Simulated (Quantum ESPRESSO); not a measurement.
# Collinear magnetic orders of FeAs (Westerveldite) with Quantum ESPRESSO

A self-consistent run ends on one state, which hangs on the start. Several orders of FeAs (Westerveldite) are started in Quantum ESPRESSO and their energies compared.

Method: PBE; plane waves with GBRV 1.5 PBE potentials, no spin-orbit coupling, in Quantum ESPRESSO 7.5.

**Measured values to reproduce.**

For FeAs, orthorhombic MnP-type (high-quality samples, literature value), “The interplay between magnetism, structure, and strong electron-phonon coupling in binary FeAs under pressure” (2010, arxiv:1012.1391) quotes earlier work: moment (Fe moment in the incommensurate spin-density-wave state) 0.5 μB [Literature value for a non-collinear incommensurate spin-density wave; moment is …].

The database entry behind the starting cell differs from later determinations by our own check (old inner coordinates), so it need not match the best structure at ambient conditions.

### 1. Set-up

Symmetry: Pnma, No. 62, orthorhombic system. The conventional cell has a = 5.439 Å, b = 3.373 Å, c = 6.028 Å, α = 90.00°, β = 90.00°, γ = 90.00°. Fe has 6 As at 2.34 to 2.57 Å nearest. Nearest to As lie 6 Fe at 2.34 to 2.57 Å. Farther neighbours are not listed.

The cell comes from the Crystallography Open Database.

### 2. Start 1: ferro ++++

The signs are those of the starting moments on the seeded atoms, the atoms that are given a moment.

The input, pw.in:

```
&CONTROL
  calculation = 'scf'
  prefix = 'pwscf'
  outdir = './tmp'
  pseudo_dir = './pseudo'
  disk_io = 'nowf'
/
&SYSTEM
  ibrav = 0
  celldm(1) = 8
  nat = 8
  ntyp = 2
  ecutwfc = 40
  ecutrho = 280
  nbnd = 60
  occupations = 'smearing'
  smearing = 'fd'
  degauss = 0.00367493
  nspin = 2
  starting_magnetization(1) = 0.175
  starting_magnetization(2) = 0
/
&ELECTRONS
  conv_thr = 1.6d-08
  electron_maxstep = 150
  mixing_beta = 0.3
/
ATOMIC_SPECIES
Fe     55.8450 fe_pbe_v1.5.uspp.F.UPF
As     74.9216 as_pbe_v1.uspp.F.UPF
CELL_PARAMETERS alat
   1.2847775489799    0.0000000000000    0.0000000000000
   0.0000000000000    0.7967557772953    0.0000000000000
   0.0000000000000    0.0000000000000    1.4239086349055
ATOMIC_POSITIONS crystal
Fe      0.9900000000    0.7500000000    0.1900000000
Fe      0.0100000000    0.2500000000    0.8100000000
Fe      0.5100000000    0.2500000000    0.6900000000
Fe      0.4900000000    0.7500000000    0.3100000000
As      0.8000000000    0.7500000000    0.5800000000
As      0.2000000000    0.2500000000    0.4200000000
As      0.7000000000    0.2500000000    0.0800000000
As      0.3000000000    0.7500000000    0.9200000000
K_POINTS automatic
6 10 6 0 0 0
```

Launch:

```sh
OMP_NUM_THREADS=1 mpirun -n 4 pw.x -nk 4 -in pw.in > pw.out
```

The program printed:

```text
Program PWSCF v.7.5 starts

     Message from routine setup:
     using ibrav=0 with symmetry is DISCOURAGED, use correct ibrav instead

     K-points division:     npool     =       4
     Subspace diagonalization in iterative solution of the eigenvalue problem:

     G-vector sticks info
     --------------------
     sticks:   dense  smooth     PW     G-vecs:    dense   smooth      PW
     Sum        1455     833    257                59063    25489    4229

     Using Slab Decomposition

     bravais-lattice index     =            0
     lattice parameter (alat)  =       8.0000  a.u.
     unit-cell volume          =     746.2859 (a.u.)^3
     number of atoms/cell      =            8
     number of atomic types    =            2
     number of electrons       =        84.00
     number of Kohn-Sham states=           60
     kinetic-energy cutoff     =      40.0000  Ry
     charge density cutoff     =     280.0000  Ry
     scf convergence threshold =      1.6E-08
     mixing beta               =       0.3000
     number of iterations used =            8  plain     mixing
     Exchange-correlation= SLA  PW   PBE  PBE
                           (   1   4   3   4   0   0   0)

     celldm(1)=   8.000000  celldm(2)=   0.000000  celldm(3)=   0.000000
     celldm(4)=   0.000000  celldm(5)=   0.000000  celldm(6)=   0.000000

     crystal axes: (cart. coord. in units of alat)
               a(1) = (   1.284778   0.000000   0.000000 )
               a(2) = (   0.000000   0.796756   0.000000 )
               a(3) = (   0.000000   0.000000   1.423909 )

     reciprocal axes: (cart. coord. in units 2 pi/alat)
               b(1) = (  0.778345  0.000000  0.000000 )
               b(2) = (  0.000000  1.255090  0.000000 )
               b(3) = (  0.000000  0.000000  0.702292 )

     PseudoPot. # 1 for Fe read from file:
     fe_pbe_v1.5.uspp.F.UPF
     Pseudo is Ultrasoft + core correction, Zval = 16.0
     Generated by new atomic code, or converted to UPF format
     Using radial grid of  861 points,  6 beta functions with:
                l(1) =   0
                l(2) =   0
                l(3) =   1
                l(4) =   1
                l(5) =   2
                l(6) =   2
     Q(r) pseudized with  8 coefficients,  rinner =    1.000   1.000   1.000
                                                       1.000   1.000

     PseudoPot. # 2 for As read from file:
     as_pbe_v1.uspp.F.UPF
     Pseudo is Ultrasoft + core correction, Zval =  5.0
     Generated by new atomic code, or converted to UPF format
     Using radial grid of  875 points,  6 beta functions with:
                l(1) =   0
                l(2) =   0
                l(3) =   1
                l(4) =   1
                l(5) =   2
                l(6) =   2
     Q(r) pseudized with  8 coefficients,  rinner =    1.300   1.300   1.300
                                                       1.300   1.300

     atomic species   valence    mass     pseudopotential
     Fe               16.00    55.84500     Fe( 1.00)
     As                5.00    74.92160     As( 1.00)

     Starting magnetic structure
     atomic species   magnetization
     Fe              0.175
     As              0.000

      8 Sym. Ops., with inversion, found ( 6 have fractional translation)

   Cartesian axes

     site n.     atom                  positions (alat units)
         1        Fe     tau(   1) = (   1.2719298   0.5975668   0.2705426  )
         2        Fe     tau(   2) = (   0.0128478   0.1991889   1.1533660  )
         3        Fe     tau(   3) = (   0.6552365   0.1991889   0.9824970  )
         4        Fe     tau(   4) = (   0.6295410   0.5975668   0.4414117  )
         5        As     tau(   5) = (   1.0278220   0.5975668   0.8258670  )
         6        As     tau(   6) = (   0.2569555   0.1991889   0.5980416  )
         7        As     tau(   7) = (   0.8993443   0.1991889   0.1139127  )
         8        As     tau(   8) = (   0.3854333   0.5975668   1.3099959  )

     number of k points=    96  Fermi-Dirac smearing, width (Ry)=  0.0037
                       cart. coord. in units 2pi/alat
        k(    1) = (   0.0000000   0.0000000   0.0000000), wk =   0.0027778
        k(    2) = (   0.0000000   0.0000000   0.1170487), wk =   0.0055556
        k(    3) = (   0.0000000   0.0000000   0.2340974), wk =   0.0055556
        k(    4) = (   0.0000000   0.0000000  -0.3511461), wk =   0.0027778
        k(    5) = (   0.0000000   0.1255090   0.0000000), wk =   0.0055556
        [... 91 further k-points ...]

     Dense  grid:    59063 G-vectors     FFT dimensions: (  60,  36,  64)

     Smooth grid:    25489 G-vectors     FFT dimensions: (  48,  30,  48)

     Check: negative core charge=   -0.000020
     Generating pointlists ...
     new r_m :   0.2283 (alat units)  1.8268 (a.u.) for type    1
     new r_m :   0.2283 (alat units)  1.8268 (a.u.) for type    2

     Initial potential from superposition of free atoms

     starting charge      79.9990, renormalised to      84.0000
     Starting wfcs are   68 randomized atomic wfcs

     Self-consistent Calculation

     iteration #  1     ecut=    40.00 Ry     beta= 0.30
     Davidson diagonalization with overlap
     ethr =  1.00E-02,  avg # of iterations =  4.4

     total energy              =   -1160.87615548 Ry
     estimated scf accuracy    <       5.55678434 Ry

     total magnetization       =     8.34 Bohr mag/cell
     absolute magnetization    =     9.15 Bohr mag/cell

     iteration #  2     ecut=    40.00 Ry     beta= 0.30
     Davidson diagonalization with overlap
     ethr =  6.62E-03,  avg # of iterations =  2.1

     total energy              =   -1161.71560307 Ry
     estimated scf accuracy    <       7.18031832 Ry

     total magnetization       =     4.01 Bohr mag/cell
     absolute magnetization    =     5.52 Bohr mag/cell

     iteration #  3     ecut=    40.00 Ry     beta= 0.30
     Davidson diagonalization with overlap
     ethr =  6.62E-03,  avg # of iterations =  1.0

     total energy              =   -1162.49934846 Ry
     estimated scf accuracy    <       0.14995963 Ry

     total magnetization       =     6.94 Bohr mag/cell
     absolute magnetization    =     8.20 Bohr mag/cell

     [... further iterations left out ...]

     iteration # 17     ecut=    40.00 Ry     beta= 0.30
     Davidson diagonalization with overlap
     ethr =  5.58E-09,  avg # of iterations =  2.0

     total energy              =   -1162.56152525 Ry
     estimated scf accuracy    <       0.00000073 Ry

     total magnetization       =     3.08 Bohr mag/cell
     absolute magnetization    =     3.84 Bohr mag/cell

     iteration # 18     ecut=    40.00 Ry     beta= 0.30
     Davidson diagonalization with overlap
     ethr =  8.69E-10,  avg # of iterations =  3.7

     total energy              =   -1162.56152638 Ry
     estimated scf accuracy    <       0.00000026 Ry

     total magnetization       =     3.07 Bohr mag/cell
     absolute magnetization    =     3.82 Bohr mag/cell

     iteration # 19     ecut=    40.00 Ry     beta= 0.30
     Davidson diagonalization with overlap
     ethr =  3.11E-10,  avg # of iterations =  3.2

     total energy              =   -1162.56152657 Ry
     estimated scf accuracy    <       0.00000003 Ry

     total magnetization       =     3.07 Bohr mag/cell
     absolute magnetization    =     3.82 Bohr mag/cell

     iteration # 20     ecut=    40.00 Ry     beta= 0.30
     Davidson diagonalization with overlap
     ethr =  3.68E-11,  avg # of iterations =  4.6

     Magnetic moment per site  (integrated on atomic sphere of radius R)
     atom   1 (R=0.228)  charge= 14.2031  magn=  0.8331
     atom   2 (R=0.228)  charge= 14.2031  magn=  0.8331
     atom   3 (R=0.228)  charge= 14.2031  magn=  0.8331
     atom   4 (R=0.228)  charge= 14.2031  magn=  0.8331
     atom   5 (R=0.228)  charge=  2.4390  magn= -0.0410
     atom   6 (R=0.228)  charge=  2.4390  magn= -0.0410
     atom   7 (R=0.228)  charge=  2.4390  magn= -0.0410
     atom   8 (R=0.228)  charge=  2.4390  magn= -0.0410

     End of self-consistent calculation

     Number of k-points >= 100: set verbosity='high' to print the bands.

     the Fermi energy is    13.9535 ev

!    total energy              =   -1162.56152672 Ry
     estimated scf accuracy    <       0.00000001 Ry
     smearing contrib. (-TS)   =      -0.00494008 Ry
     internal energy E=F+TS    =   -1162.55658664 Ry

     The total energy is F=E-TS. E is the sum of the following terms:
     one-electron contribution =    -657.97944445 Ry
     hartree contribution      =     372.54321809 Ry
     xc contribution           =    -243.54270274 Ry
     ewald contribution        =    -633.57765754 Ry

     total magnetization       =     3.07 Bohr mag/cell
     absolute magnetization    =     3.82 Bohr mag/cell

     convergence has been achieved in  20 iterations

=------------------------------------------------------------------------------=
   JOB DONE.
=------------------------------------------------------------------------------=
```

Elapsed: 3.2 min, on 4 MPI ranks of Intel Xeon 6975P-C (Granite Rapids), shared host; peak memory 1 GiB.

Spin moment in the atom's sphere by atom:

```tsv
atom	spin moment in the atom's sphere (μB)
Fe1	0.833
Fe2	0.833
Fe3	0.833
Fe4	0.833
As5	-0.041
As6	-0.041
As7	-0.041
As8	-0.041
```

This step gave:

* smearing term TS: 0.06721 eV
* magnetization: 3.069 μB
* absolute magnetization: 3.824 μB
* final state: ferromagnetic

Spin density in the ac plane at fractional y = 0.250, with atoms of Fe and As within 0.2 Å of it.

Values in e/Å³, 16 rows by 15 columns, each cell a mean:
```
0.0 0.0 0.0 0.0 0.0 0.0 0.0 0.0 0.0 0.0 0.0 0.0 0.0 0.0 0.0
0.4 0.3 0.1 0.0 0.0 0.0 0.0 0.0 0.0 0.0 0.0 0.0 0.0 0.1 0.2
1.6 0.8 0.1 0.0 0.0 0.0 0.0 0.1 0.0 0.0 0.0 0.0 0.0 0.1 0.8
1.0 0.4 0.1 0.0 0.0 0.0 0.2 0.6 0.3 0.1 0.0 0.0 0.0 0.2 1.0
0.1 0.1 0.0 0.0 0.0 0.1 0.5 1.6 1.2 0.3 0.0 0.0 0.0 0.0 0.2
0.0 0.0 0.0 0.0 0.0 0.0 0.2 0.7 1.1 0.3 0.0 0.0 0.0 0.0 0.0
0.0 0.0 0.0 0.0 0.0 0.0 0.0 0.1 0.2 0.1 0.0 0.0 0.0 0.0 0.0
0.0 0.0 0.0 0.0 0.0 0.0 0.0 0.0 0.0 0.0 0.0 0.0 0.0 0.0 0.0
0.0 0.0 0.0 0.0 0.0 0.0 0.0 0.0 0.0 0.0 0.0 0.0 0.0 0.0 0.0
0.0 0.0 0.0 0.0 0.0 0.0 0.0 0.0 0.0 0.0 0.0 0.0 0.0 0.0 0.0
0.0 0.0 0.0 0.0 0.0 0.0 0.0 0.0 0.0 0.0 0.0 0.0 0.0 0.0 0.0
0.0 0.0 0.0 0.0 0.0 0.0 0.0 0.0 0.0 0.0 0.0 0.0 0.0 0.0 0.0
0.0 0.0 0.0 0.0 0.0 0.0 0.0 0.0 0.0 0.0 0.0 0.0 0.0 0.0 0.0
0.0 0.0 0.0 0.0 0.0 0.0 0.0 0.0 0.0 0.0 0.0 0.0 0.0 0.0 0.0
0.0 0.0 0.0 0.0 0.0 0.0 0.0 0.0 0.0 0.0 0.0 0.0 0.0 0.0 0.0
0.0 0.0 0.0 0.0 0.0 0.0 0.0 0.0 0.0 0.0 0.0 0.0 0.0 0.0 0.0
```
Columns run along a (5.4 Å), rows up along c (6.0 Å). Atoms in or near the plane, at fractional coordinates: Fe at (0.01, 0.81), Fe at (0.51, 0.69), As at (0.20, 0.42), As at (0.70, 0.08).

Valence density in the ac plane at fractional y = 0.250, with atoms of Fe and As within 0.2 Å of it. It is the smooth field of the valence electrons, not physical close to the nuclei.

Ten steps, logarithmic in the rise over the least value, from '0' (0 e/Å³) to '9' (23 e/Å³), each cell a mean:
```
321000011222222
752110111111236
983111233211149
973112587411148
542112799621124
211112699521111
112222354210001
122122111100000
121312110000000
121312100000000
122122100000000
112111001111100
000000011222110
000000012111211
000000012142221
100000012111221
```
Columns run along a (5.4 Å), rows up along c (6.0 Å). Atoms in or near the plane, at fractional coordinates: Fe at (0.01, 0.81), Fe at (0.51, 0.69), As at (0.20, 0.42), As at (0.70, 0.08).

[end of part 1 of 2]

[Logs and program files are shortened in this print: banners, set-up blocks, solver, clock and traceback lines can be left out without a mark of their own.]

[Logs are printed without paths, hosts, clocks, repeated set-up lines and the standing remarks that a program may print on its own settings, such as how far it seeks lower states.]

[Hosts, paths, dates, database ids (printed as entryN), source tags and the programs' standing remarks are cut or masked in the printed files.]

[Where a cell is said to come from a database of computed structures, the database is the Materials Project.]
